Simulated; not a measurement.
# BP (F-43m): I_P, q = +1

How does the lattice of BP (F-43m) respond to I_P at charge +1, and which states lie at the filling edge? The model is a cell of 54 host atoms with 1 P taken out and 1 I put in.

Method: plane-wave PAW DFT, r2SCAN; relaxation and single points of a defect supercell at fixed charge in a uniform background.

### 1. Starting point

The cell holds 54 atoms: 27 B, 26 P and 1 I. Its edges and angles: a = 9.623 Å, b = 9.623 Å, c = 9.623 Å, α = 60.0°, β = 60.0°, γ = 60.0°. It derives from BP (space group F-43m). Nearest the centre at fractional (0.250, 0.583, 0.583): I10 at 0.00 Å, B35 at 1.96 Å, B29 at 1.96 Å, B17 at 1.96 Å, B33 at 1.96 Å, P28 at 3.21 Å, P14 at 3.21 Å, P6 at 3.21 Å. The cell carries charge +1.

Known beforehand: the electronic dielectric constant, 9.31, and the static one, 9.42, computed on the host (DFPT, PBEsol, on the r2SCAN cell), and a cell off the functional's own equilibrium shifts the ionic part.

The cell's shortest repeat is 9.6 Å.

Spin is on, and the cell's moment is fixed at 1 μB.

### 2. Relaxing the atoms, r2SCAN

Each atom starts 0.05 Å or so off its site in a random direction: a symmetric start keeps its symmetry, and would miss off-centre moves and Jahn–Teller distortions. Forces are taken on a 2×2×2 shifted mesh. The cell holds 1 electron fewer than the neutral one, with a uniform background that keeps it neutral on the whole. The electron count is odd, so at least one spin is unpaired; this run locks the moment at 1 μB.

File qp1_M1.relax/input.yaml:

```yaml
crystal:
  lattice:
    - [0.0, 6.80455623, 6.80455623]
    - [6.80455623, 0.0, 6.80455623]
    - [6.80455623, 6.80455623, 0.0]
  atoms:
    - { symbol: B, position: [0.0, 0.0, 0.0] }
    - { symbol: P, position: [0.25, 0.25, 0.25] }
    - { symbol: B, position: [0.0, 0.0, 0.33333333] }
    - { symbol: P, position: [0.25, 0.25, 0.58333333] }
    - { symbol: B, position: [0.0, 0.0, 0.66666667] }
    - { symbol: P, position: [0.25, 0.25, 0.91666667] }
    - { symbol: B, position: [0.0, 0.33333333, 0.0] }
    - { symbol: P, position: [0.25, 0.58333333, 0.25] }
    - { symbol: B, position: [0.0, 0.33333333, 0.33333333] }
    - { symbol: I, position: [0.25, 0.58333333, 0.58333333] }
    - { symbol: B, position: [0.0, 0.33333333, 0.66666667] }
    - { symbol: P, position: [0.25, 0.58333333, 0.91666667] }
    - { symbol: B, position: [0.0, 0.66666667, 0.0] }
    - { symbol: P, position: [0.25, 0.91666667, 0.25] }
    - { symbol: B, position: [0.0, 0.66666667, 0.33333333] }
    - { symbol: P, position: [0.25, 0.91666667, 0.58333333] }
    - { symbol: B, position: [0.0, 0.66666667, 0.66666667] }
    - { symbol: P, position: [0.25, 0.91666667, 0.91666667] }
    - { symbol: B, position: [0.33333333, 0.0, 0.0] }
    - { symbol: P, position: [0.58333333, 0.25, 0.25] }
    - { symbol: B, position: [0.33333333, 0.0, 0.33333333] }
    - { symbol: P, position: [0.58333333, 0.25, 0.58333333] }
    - { symbol: B, position: [0.33333333, 0.0, 0.66666667] }
    - { symbol: P, position: [0.58333333, 0.25, 0.91666667] }
    - { symbol: B, position: [0.33333333, 0.33333333, 0.0] }
    - { symbol: P, position: [0.58333333, 0.58333333, 0.25] }
    - { symbol: B, position: [0.33333333, 0.33333333, 0.33333333] }
    - { symbol: P, position: [0.58333333, 0.58333333, 0.58333333] }
    - { symbol: B, position: [0.33333333, 0.33333333, 0.66666667] }
    - { symbol: P, position: [0.58333333, 0.58333333, 0.91666667] }
    - { symbol: B, position: [0.33333333, 0.66666667, 0.0] }
    - { symbol: P, position: [0.58333333, 0.91666667, 0.25] }
    - { symbol: B, position: [0.33333333, 0.66666667, 0.33333333] }
    - { symbol: P, position: [0.58333333, 0.91666667, 0.58333333] }
    - { symbol: B, position: [0.33333333, 0.66666667, 0.66666667] }
    - { symbol: P, position: [0.58333333, 0.91666667, 0.91666667] }
    - { symbol: B, position: [0.66666667, 0.0, 0.0] }
    - { symbol: P, position: [0.91666667, 0.25, 0.25] }
    - { symbol: B, position: [0.66666667, 0.0, 0.33333333] }
    - { symbol: P, position: [0.91666667, 0.25, 0.58333333] }
    - { symbol: B, position: [0.66666667, 0.0, 0.66666667] }
    - { symbol: P, position: [0.91666667, 0.25, 0.91666667] }
    - { symbol: B, position: [0.66666667, 0.33333333, 0.0] }
    - { symbol: P, position: [0.91666667, 0.58333333, 0.25] }
    - { symbol: B, position: [0.66666667, 0.33333333, 0.33333333] }
    - { symbol: P, position: [0.91666667, 0.58333333, 0.58333333] }
    - { symbol: B, position: [0.66666667, 0.33333333, 0.66666667] }
    - { symbol: P, position: [0.91666667, 0.58333333, 0.91666667] }
    - { symbol: B, position: [0.66666667, 0.66666667, 0.0] }
    - { symbol: P, position: [0.91666667, 0.91666667, 0.25] }
    - { symbol: B, position: [0.66666667, 0.66666667, 0.33333333] }
    - { symbol: P, position: [0.91666667, 0.91666667, 0.58333333] }
    - { symbol: B, position: [0.66666667, 0.66666667, 0.66666667] }
    - { symbol: P, position: [0.91666667, 0.91666667, 0.91666667] }
  host:
    repeats: [3, 3, 3]
    atoms:
      - { symbol: B, position: [0.0, 0.0, 0.0] }
      - { symbol: P, position: [0.75, 0.75, 0.75] }
total_charge: 1
basis:
  ecutwfc: 500
  xc_grid: 2
hamiltonian:
  xc: r2scan
  pseudopotentials: { kind: paw, paw: { folder: soft_1 } }
kpoints:
  mp_grid: { grid: [2, 2, 2], shift: [0.5, 0.5, 0.5] }
magnetization:
  spin_polarized: true
  initial_magnetization: 1
  spin_locking: { lock_magnetization: hard }
scf:
  occupations: { method: fixed }
  max_iter: 100
output:
  forces: true
  charged_corrections:
    epsilon: 9.31
    static_epsilon: 9.42
    defect_position: [0.25, 0.583333, 0.583333]
relax:
  f_tol: 0.02
  max_steps: 80
  random_displacement: { amplitude: 0.05, seed: 5881 }
checkpoint:
  write: "../qp1_M1.relax.run"
  compress: false
  write_wavefunctions: true
  write_every: 100000
```

The run is started by

```bash
dft run input.yaml --threads 4 --pin off --max-ram 7536MiB --backend cpu --events-out ev --progress --plain --runs-dir out
```

Numbers of over 12 decimals in the logs are rounded to 6 here.

The log of the run:

```text
[... repeated set-up lines and file paths are left out, and long positions are rounded to six places ...]
Warning: This run holds its total moment fixed (magnetization.spin_locking.lock_magnetization: hard) and mixes its density by anderson or broyden (scf.mixing.algorithm, typed or taken by auto). [...]
Engine: dft, aarch64-unknown-linux-gnu
Pseudopotentials: kind: paw
Pseudopotential: B, paw, valence charge 3, recommended cutoff 500 eV (meta_gga), soft_1/B.paw
Pseudopotential: P, paw, valence charge 5, recommended cutoff 500 eV (meta_gga), soft_1/P.paw
Pseudopotential: I, paw, valence charge 17, recommended cutoff 500 eV (meta_gga), soft_1/I.paw
Functional definition: r2SCAN
  parameter k0 = 0.174
  parameter k1 = 0.065
  parameter a1 = 4.9479
  exchange = r2scan_x(k0 = k0, k1 = k1, a1 = a1)
  correlation = r2scan_c
Crystal: 54 atoms, lattice volume = 630.129 Å³
Basis set: ecut = 500 eV, 16049 PW (Γ), exchange–correlation on 144×144×144 points (8 copies of the dense FFT grid, shifted against one another)
Bands: 168, of which v1, the nominal top of the filled ones, is band 114 counted from 1 (113 counted from 0)
Symmetry: 1 space group operations
k-points: 4 of 8 (time reversal used)
Non-local potential: B, projectors of the file, l = 0: 2, l = 1: 2, l = 2: 1
Non-local potential: P, projectors of the file, l = 0: 2, l = 1: 2, l = 2: 1
Non-local potential: I, projectors of the file, l = 0: 2, l = 1: 2, l = 2: 2, l = 3: 1
PAW form: soft (Blöchl's): semilocal exchange-correlation on the pseudo side does not see the compensation charge
PAW frozen core: B, regenerated for the run's functional (the file was generated under x = pbe(κ = 0.804, μ = 0.219515), c = pbe(β = 0.066725))
PAW frozen core: P, regenerated for the run's functional (the file was generated under x = pbe(κ = 0.804, μ = 0.219515), c = pbe(β = 0.066725))
PAW frozen core: I, regenerated for the run's functional (the file was generated under x = pbe(κ = 0.804, μ = 0.219515), c = pbe(β = 0.066725))
PAW one-centre angular grid: B, 302 points (default); XC on 223 of its mesh's 2233 points in the sphere
PAW one-centre angular grid: P, 302 points (default); XC on 160 Gauss nodes
PAW one-centre angular grid: I, 590 points (default); XC on 160 Gauss nodes
Initial density: superposition of atomic densities (chi_scale 0.1, normalization cell, long waves kept (reshape's long-wave potential 0.26 eV rms))
Starting moments: Σ|m| = 1 μB on 54 of 54 sites
Initial wavefunctions: pseudopotential atomic-orbital guess
Functional: x = r2scan, c = r2scan; τ floored in thin density (d = 2e-4 eV/Å³)
SCF iter   1: F=—  HF=-31536.306324 eV  |F-HF|=—  |Δ(HF+E_count)|=         —  Δρ=4.49e-2 (↑4.45e-2 ↓4.49e-2)  dr2=7.44e1  dr2_τ=1.46e0  dr2_m=1.99e-3  M=1.000 μB ∫|m|=1.000 μB  β_m=1.20  ethr=3.10e-3  ⟨swp⟩=5.8  Hψ=4790  notcnv=0  defer=398
preconditioner: auto → Resta (q_TF=auto, 2.301 Å⁻¹)  ε∞=4.4  [insulator: Δε(μ)=0.026 eV  Ē_g=11.762 eV  n_scr=136 (ndim 8)  ℏωp=21.8 eV  f_vac=0.000  ε∞_Penn≈4.4]
spin=Collinear: Resta preconditioning applied to the charge; magnetization (m = ρ↑ − ρ↓) channel mixes plain (no charge-response kernel on spin).
SCF iter   2: F=—  HF=-31525.239702 eV  |F-HF|=—  |Δ(HF+E_count)|=    1.11e1  Δρ=3.09e-2 (↑3.08e-2 ↓3.09e-2)  dr2=3.29e1  dr2_τ=4.80e-2  dr2_m=2.80e-4  M=1.000 μB ∫|m|=1.007 μB  β_m=1.20  ethr=3.10e-3  ⟨swp⟩=3.2  Hψ=2386  notcnv=0  defer=405  κ⁻¹=1.0e0(r=1)
SCF iter   3: F=—  HF=-31518.874313 eV  |F-HF|=—  |Δ(HF+E_count)|=    6.37e0  Δρ=1.02e-2 (↑1.02e-2 ↓1.02e-2)  dr2=2.64e0  dr2_τ=9.35e-3  dr2_m=1.96e-3  M=1.000 μB ∫|m|=1.034 μB  β_m=1.20  ethr=3.10e-3  ⟨swp⟩=5.2  Hψ=2163  notcnv=0  defer=409  κ⁻¹=4.3e-2(r=2)
SCF iter   4: F=—  HF=-31518.786221 eV  |F-HF|=—  |Δ(HF+E_count)|=   8.81e-2  Δρ=5.91e-3 (↑5.91e-3 ↓5.90e-3)  dr2=1.04e0  dr2_τ=2.65e-3  dr2_m=9.52e-5  M=1.000 μB ∫|m|=1.036 μB  β_m=1.20  ethr=1.16e-3  ⟨swp⟩=3.5  Hψ=2110  notcnv=0  defer=418  κ⁻¹=5.0e-3(r=3)
SCF iter   5: F=—  HF=-31518.790386 eV  |F-HF|=—  |Δ(HF+E_count)|=   4.17e-3  Δρ=1.90e-3 (↑1.90e-3 ↓1.86e-3)  dr2=2.16e-1  dr2_τ=9.12e-4  dr2_m=8.65e-4  M=1.000 μB ∫|m|=1.049 μB  β_m=1.20  ethr=4.57e-4  ⟨swp⟩=4.9  Hψ=1968  notcnv=0  defer=420  κ⁻¹=4.8e-4(r=4)
SCF iter   6: F=—  HF=-31518.749424 eV  |F-HF|=—  |Δ(HF+E_count)|=   4.10e-2  Δρ=9.90e-4 (↑9.90e-4 ↓9.75e-4)  dr2=2.32e-2  dr2_τ=1.70e-4  dr2_m=2.41e-5  M=1.000 μB ∫|m|=1.039 μB  β_m=1.20  ethr=9.50e-5  ⟨swp⟩=4.0  Hψ=1901  notcnv=0  defer=420  κ⁻¹=1.7e-4(r=5)
SCF iter   7: F=—  HF=-31518.752173 eV  |F-HF|=—  |Δ(HF+E_count)|=   2.75e-3  Δρ=3.73e-4 (↑3.46e-4 ↓3.73e-4)  dr2=3.22e-3  dr2_τ=3.96e-5  dr2_m=4.54e-5  M=1.000 μB ∫|m|=1.034 μB  β_m=1.20  ethr=1.02e-5  ⟨swp⟩=3.2  Hψ=2021  notcnv=0  defer=420  κ⁻¹=2.5e-5(r=6)
SCF iter   8: F=—  HF=-31518.752653 eV  |F-HF|=—  |Δ(HF+E_count)|=   4.80e-4  Δρ=2.40e-4 (↑2.40e-4 ↓2.28e-4)  dr2=1.60e-3  dr2_τ=1.19e-5  dr2_m=9.32e-6  M=1.000 μB ∫|m|=1.035 μB  β_m=1.20  ethr=1.42e-6  ⟨swp⟩=2.0  Hψ=2025  notcnv=0  defer=420  κ⁻¹=6.7e-6(r=7)
SCF iter   9: F=—  HF=-31518.752777 eV  |F-HF|=—  |Δ(HF+E_count)|=   1.24e-4  Δρ=6.64e-5 (↑6.62e-5 ↓6.64e-5)  dr2=7.35e-5  dr2_τ=6.11e-7  dr2_m=2.97e-6  M=1.000 μB ∫|m|=1.037 μB  β_m=1.20  ethr=7.06e-7  ⟨swp⟩=3.0  Hψ=1890  notcnv=0  defer=420  κ⁻¹=1.2e-6(r=8)
SCF iter  10: F=—  HF=-31518.752828 eV  |F-HF|=—  |Δ(HF+E_count)|=   5.06e-5  Δρ=3.18e-5 (↑3.18e-5 ↓3.12e-5)  dr2=4.41e-5  dr2_τ=1.53e-7  dr2_m=5.17e-7  M=1.000 μB ∫|m|=1.036 μB  β_m=1.20  ethr=3.24e-8  ⟨swp⟩=2.5  Hψ=1842  notcnv=0  defer=420  κ⁻¹=3.5e-7(r=8)
SCF iter  11: F=—  HF=-31518.752827 eV  |F-HF|=—  |Δ(HF+E_count)|=   5.21e-7  Δρ=1.51e-5 (↑1.51e-5 ↓1.44e-5)  dr2=8.79e-6  dr2_τ=2.94e-8  dr2_m=6.09e-8  M=1.000 μB ∫|m|=1.036 μB  β_m=1.20  ethr=4.41e-9  ⟨swp⟩=3.1  Hψ=4396  notcnv=0  κ⁻¹=1.0e-6(r=8)
SCF iter  12: F=-31518.752827 eV  HF=-31518.752827 eV  |F-HF|=3.91e-7  |Δ(HF+E_count)|=   2.48e-7  Δρ=5.79e-6 (↑5.46e-6 ↓5.79e-6)  dr2=8.10e-7  dr2_τ=3.08e-9  dr2_m=1.03e-8  M=1.000 μB ∫|m|=1.036 μB  ethr=3.87e-9  ⟨swp⟩=4.5  Hψ=3582  notcnv=0
SCF 1 converged in 12 iterations: F = -31518.752827 eV  dr2 = 8.10e-7
  greatest PAW one-centre occupation: 0.999 electrons in one spin orbital (limit 2), on the I atom at site 9 (counted from 0), in its partial waves of l = 2
relax step   1: F+E_penalty+E_count = -31518.75282686 eV  Δ(F+E_penalty+E_count) = +0.000e0 eV  max|allowed force component| = 4.133e0 eV/Å  Δτ_max = 0.0000 Å  (12 SCF iters, dr2 threshold 1.00e-5 eV, accepted)
[... the SCF cycles and remarks between the steps are left out from here to the last step ...]
[...]
SCF iter   3: F=—  HF=-31523.328832 eV  |F-HF|=—  |Δ(HF+E_count)|=   2.86e-5  Δρ=3.70e-5 (↑3.69e-5 ↓3.70e-5)  dr2=2.63e-5  dr2_τ=5.16e-8  dr2_m=3.88e-8  M=1.000 μB ∫|m|=1.045 μB  β_m=1.20  ethr=7.55e-8  ⟨swp⟩=2.0  Hψ=1796  notcnv=0  defer=419  κ⁻¹=1.6e-1(r=2)
SCF iter   4: F=—  HF=-31523.328628 eV  |F-HF|=—  |Δ(HF+E_count)|=   2.05e-4  Δρ=1.38e-5 (↑1.38e-5 ↓1.37e-5)  dr2=3.60e-6  dr2_τ=6.82e-9  dr2_m=1.48e-8  M=1.000 μB ∫|m|=1.045 μB  β_m=1.20  ethr=1.16e-8  ⟨swp⟩=2.0  Hψ=1854  notcnv=0  defer=419  κ⁻¹=6.0e-3(r=3)
SCF iter   5: F=—  HF=-31523.328628 eV  |F-HF|=—  |Δ(HF+E_count)|=   2.91e-7  Δρ=3.97e-6 (↑3.59e-6 ↓3.97e-6)  dr2=2.61e-7  dr2_τ=1.19e-9  dr2_m=1.21e-8  M=1.000 μB ∫|m|=1.045 μB  β_m=1.20  ethr=1.58e-9  ⟨swp⟩=2.5  Hψ=1874  notcnv=0  defer=419  κ⁻¹=5.1e-4(r=4)
SCF iter   6: F=—  HF=-31523.328628 eV  |F-HF|=—  |Δ(HF+E_count)|=   1.25e-7  Δρ=2.08e-6 (↑2.00e-6 ↓2.08e-6)  dr2=9.77e-8  dr2_τ=3.40e-10  dr2_m=9.80e-10  M=1.000 μB ∫|m|=1.045 μB  β_m=1.20  ethr=4.41e-11  ⟨swp⟩=4.5  Hψ=4064  notcnv=0  κ⁻¹=2.7e-4(r=5)
SCF iter   7: F=—  HF=-31523.328628 eV  |F-HF|=—  |Δ(HF+E_count)|=   2.18e-8  Δρ=8.93e-7 (↑8.93e-7 ↓8.22e-7)  dr2=1.37e-8  dr2_τ=1.11e-10  dr2_m=8.47e-10  M=1.000 μB ∫|m|=1.045 μB  β_m=1.20  ethr=4.31e-11  ⟨swp⟩=4.4  Hψ=4063  notcnv=0  κ⁻¹=6.7e-5(r=6)
SCF iter   8: F=-31523.328628 eV  HF=-31523.328628 eV  |F-HF|=1.24e-10  |Δ(HF+E_count)|=   7.65e-9  Δρ=4.31e-7 (↑4.31e-7 ↓4.07e-7)  dr2=3.67e-9  dr2_τ=1.98e-11  dr2_m=9.19e-11  M=1.000 μB ∫|m|=1.045 μB  ethr=6.05e-12  ⟨swp⟩=3.5  Hψ=3176  notcnv=0
SCF 6 converged in 8 iterations: F = -31523.328628 eV  dr2 = 3.67e-9
relax step   6: F+E_penalty+E_count = -31523.32862801 eV  Δ(F+E_penalty+E_count) = -6.481e-4 eV  max|allowed force component| = 1.447e-2 eV/Å  Δτ_max = 0.0057 Å  (8 SCF iters, accepted)
NSCF: frozen V_eff on 4 k-points
the band table was solved once a step of the walk had ended and its energy, with any forces and stress, was formed, with the checks that follow a solve (8078 applications of the Hamiltonian). They found nothing against the state; [...]
iter 1 solved again at ethr=1.63e-12 eV; its pass at ethr=3.10e-3 eV (dr2=3.70e-9 eV) is discarded
SCF iter   1: F=—  HF=-31523.328628 eV  |F-HF|=—  |Δ(HF+E_count)|=         —  Δρ=4.31e-7 (↑4.31e-7 ↓4.07e-7)  dr2=3.68e-9  dr2_τ=1.98e-11  dr2_m=9.24e-11  M=1.000 μB ∫|m|=1.045 μB  β_m=1.20  ethr=1.63e-12  ⟨swp⟩=2.4  Hψ=4628  notcnv=0
SCF iter   2: F=-31523.328628 eV  HF=-31523.328628 eV  |F-HF|=3.93e-10  |Δ(HF+E_count)|=  4.37e-10  Δρ=3.08e-7 (↑3.08e-7 ↓2.99e-7)  dr2=1.98e-9  dr2_τ=8.75e-12  dr2_m=1.06e-11  M=1.000 μB ∫|m|=1.045 μB  ethr=1.62e-12  ⟨swp⟩=3.0  Hψ=2395  notcnv=0
SCF 7 converged in 2 iterations: F = -31523.328628 eV  dr2 = 1.98e-9
NSCF: frozen V_eff on 4 k-points
the band table was solved once a step of the walk had ended and its energy, with any forces and stress, was formed, with the checks that follow a solve (5023 applications of the Hamiltonian). They found nothing against the state; [...]
SCF converged after 2 iterations
Stability not checked: this state was not tested for a lower state beside it, because the mixer in use, unlike msr1, does not test its closes by its own steps (another_mixer; see scf.mixing.algorithm and scf.lower_state_search)
Magnetization: 1.0000 μB (114.0000 up, 113.0000 down)
Absolute magnetization: 1.0478 μB (∫|ρ↑−ρ↓|, with the PAW one-centre terms)
Spin contamination: 0.0019 ħ² per cell (⟨S²⟩ above its minimum at these occupations)
Per-site moments (μB) at R_I (Å): [(0.00226895, 0.808176), (0.00204692, 0.809636), (0.00651826, 0.808439), [... 51 left out ...]
Free energy (F): -31523.328628 eV
Harris-Foulkes:  -31523.328628 eV  (|F-HF|=3.93e-10)
Internal energy: -31523.328628 eV  (E = F + TS)
E sigma→0 (E₀):  -31523.328628 eV
Fermi energy:    11.005162 (↑ 11.005162, ↓ 9.322251) eV
--- Per-component energies (eV) ---
  E_band       = 190.152435
  E_kinetic    = 3348.014959
  E_local      = -3959.676238  (includes V_loc(G=0)·N_el)
  E_nonlocal   = 1132.934416
  E_hartree    = 1564.237801
  E_xc         = -2769.298662
  E_vxc        = -2990.013405  (∫ρ·V_xc dr)
  E_paw        = -21669.717624  (= ΣΔE_a)
  E_vpaw       = -606.318379  (= ΣTr[D̂ρ^β])
  E_aug_tail   = -0.000659  (compensation charges beyond the density's cutoff)
  E_vtau       = 136.735471  (kinetic-family band-sum trace: ∫τ·v_τ [+ j·A + Jᵃ·Aᵃ] dr)
  E_ewald      = -9167.035874
  E_core_change = -2.786748  (= ΣΔE_core)
  E_smearing   = -0.000000  (= −TS)
  E_closure    = 0.000000  (closes the sum)
  E_deformation_potential = 16.591041  (in the stress; not in F)
  Σ components = -31523.328628   (vs F -31523.328628, Δ=0.00e0)
--- Forces (eV/Å), atoms counted from 1 ---
  atom   1  B     -0.00298372    -0.00260148     0.00259049
  atom   2  P      0.00188843     0.00105566     0.00098339
  [... 5 atoms left out ...]
  atom   8  P      0.00467655     0.00677798    -0.00009073
  [... 1 atom left out ...]
  atom  10  I      0.00332567     0.00819688     0.01438512
  [... 3 atoms left out ...]
  atom  14  P     -0.00078333     0.00214537    -0.00473318
  [... 1 atom left out ...]
  atom  16  P     -0.00355391    -0.00124052     0.00082194
  atom  17  B     -0.00261836    -0.00776101    -0.00946389
  [... 4 atoms left out ...]
  atom  22  P      0.00082723    -0.00115742     0.00411638
  [... 3 atoms left out ...]
  atom  26  P      0.00225297    -0.00103644    -0.00294988
  [... 2 atoms left out ...]
  atom  29  B     -0.00375136    -0.00423414    -0.00927293
  [... 3 atoms left out ...]
  atom  33  B     -0.00720345    -0.00924946    -0.00045868
  [... 1 atom left out ...]
  atom  35  B      0.00266327     0.00059427    -0.00220940
  [... 19 atoms left out ...]
  max |Σ_I F_I| component: 4.58e-3 eV/Å
--- Charged-cell corrections in eV (Makov–Payne, q = +1.000 e, ε = 9.420) ---
  F (periodic)     = -31523.328628  (uncorrected; the corrections below are reported, never added to it)
  E_corr1          = +0.257494  (monopole, q²α_M/2εL)
  F Makov-Payne    = -31523.071134  (F + E_corr1; no measured alignment; for a localised charge, not one spread in a band: unchecked)
  no potential alignment in this run, which stands beside a crystal: run the host's input off dft write-host-input, and read the two finished runs by dft place-levels (neither reads a slab, a wire or a sheet, whose cell leaves a vacuum)
--- Band table (eV; the first three rows and the last of 8) ---
  k-point 0 ↑: bands = ["-39.1571", "-39.1570", "-39.1555", "-39.1418", [... 160 left out ...] "15.9062", "16.1051", "16.1052", "17.0037"]
  k-point 1 ↑: bands = ["-39.1571", "-39.1570", "-39.1555", "-39.1418", [... 160 left out ...] "15.9326", "16.0134", "16.0754", "16.1715"]
  [... further k-points left out ...]
--- Relaxed structure (6 steps of the walk, 6 accepted, 0 SCFs on fresh bases) ---
  F+E_penalty+E_count = -31523.32862801 eV   max|allowed force component| = 1.447e-2 eV/Å
  atoms:
    - { symbol: B, position: [-0.000126, 0.001000, 3.7787003839770145e-6] }
    - { symbol: P, position: [0.250041, 0.251031, 0.249993] }
    [... 5 atoms left out ...]
    - { symbol: P, position: [0.249844, 0.583896, 0.245462] }
    [... 1 atom left out ...]
    - { symbol: I, position: [0.248394, 0.582471, 0.581520] }
    [... 3 atoms left out ...]
    - { symbol: P, position: [0.249681, 0.922884, 0.245489] }
    [... 1 atom left out ...]
    - { symbol: P, position: [0.249016, 0.922010, 0.582031] }
    - { symbol: B, position: [-0.036948, 0.680980, 0.679925] }
    [... 4 atoms left out ...]
    - { symbol: P, position: [0.588860, 0.246513, 0.582682] }
    [... 3 atoms left out ...]
    - { symbol: P, position: [0.588856, 0.583712, 0.245484] }
    [... 2 atoms left out ...]
    - { symbol: B, position: [0.346970, 0.297058, 0.679921] }
    [... 3 atoms left out ...]
    - { symbol: B, position: [0.346908, 0.680927, 0.296128] }
    [... 1 atom left out ...]
    - { symbol: B, position: [0.343017, 0.677034, 0.675988] }
    [... 19 atoms left out ...]
```

It took 8.4 min on 4 threads of Arm Neoverse V1, shared host; peak memory 3.7 GiB; 33 min of CPU time.

Step by step:

```tsv
step	energy less that of the first step (eV)	largest force component (eV/Å)
1	0.0000	4.1333
2	-3.8912	1.2862
3	-4.3375	1.4550
4	-4.5581	0.2819
5	-4.5752	0.0361
6	-4.5758	0.0145
```

The atoms that moved most (Å, from the sites as typed, ahead of the random displacement, the mean shift of all atoms taken out):

```tsv
atom	dx	dy	dz	length
B29	-0.160	0.184	-0.160	0.292
B17	0.184	-0.160	-0.160	0.292
B33	-0.160	-0.160	0.183	0.291
B35	0.130	0.130	0.131	0.226
P22	-0.032	0.034	0.008	0.047
P26	-0.032	0.008	0.034	0.047
P52	0.034	-0.032	0.008	0.047
P14	0.008	-0.032	0.034	0.047
```

The largest force component ends at 0.0145 eV/Å, within the tolerance of 0.02 eV/Å. The energy fell by 4.58 eV, counted from the randomly displaced start.

Neighbours of I10 at the end:

```tsv
atom	distance (Å)
B35	2.229
B17	2.243
B33	2.243
B29	2.243
P46	3.220
P4	3.220
P8	3.220
P48	3.254
P6	3.254
P52	3.255
P22	3.255
P14	3.255
P26	3.255
P12	3.272
P16	3.273
P28	3.273
```

(Continued in part 2 of 2.)

[Logs are printed without paths, hosts, clocks, repeated set-up lines and the standing remarks that a program may print on its own settings, such as how far it seeks lower states.]

[Hosts, paths, dates, database ids (printed as entryN), source tags and the programs' standing remarks are cut or masked in the printed files.]

[A defect's name tells the site on which it was built; relaxed atoms can leave that site.]

[For some hosts the program warned that the k-mesh of the response run may be too coarse for force constants and the static dielectric constant; such warnings are not shown here.]
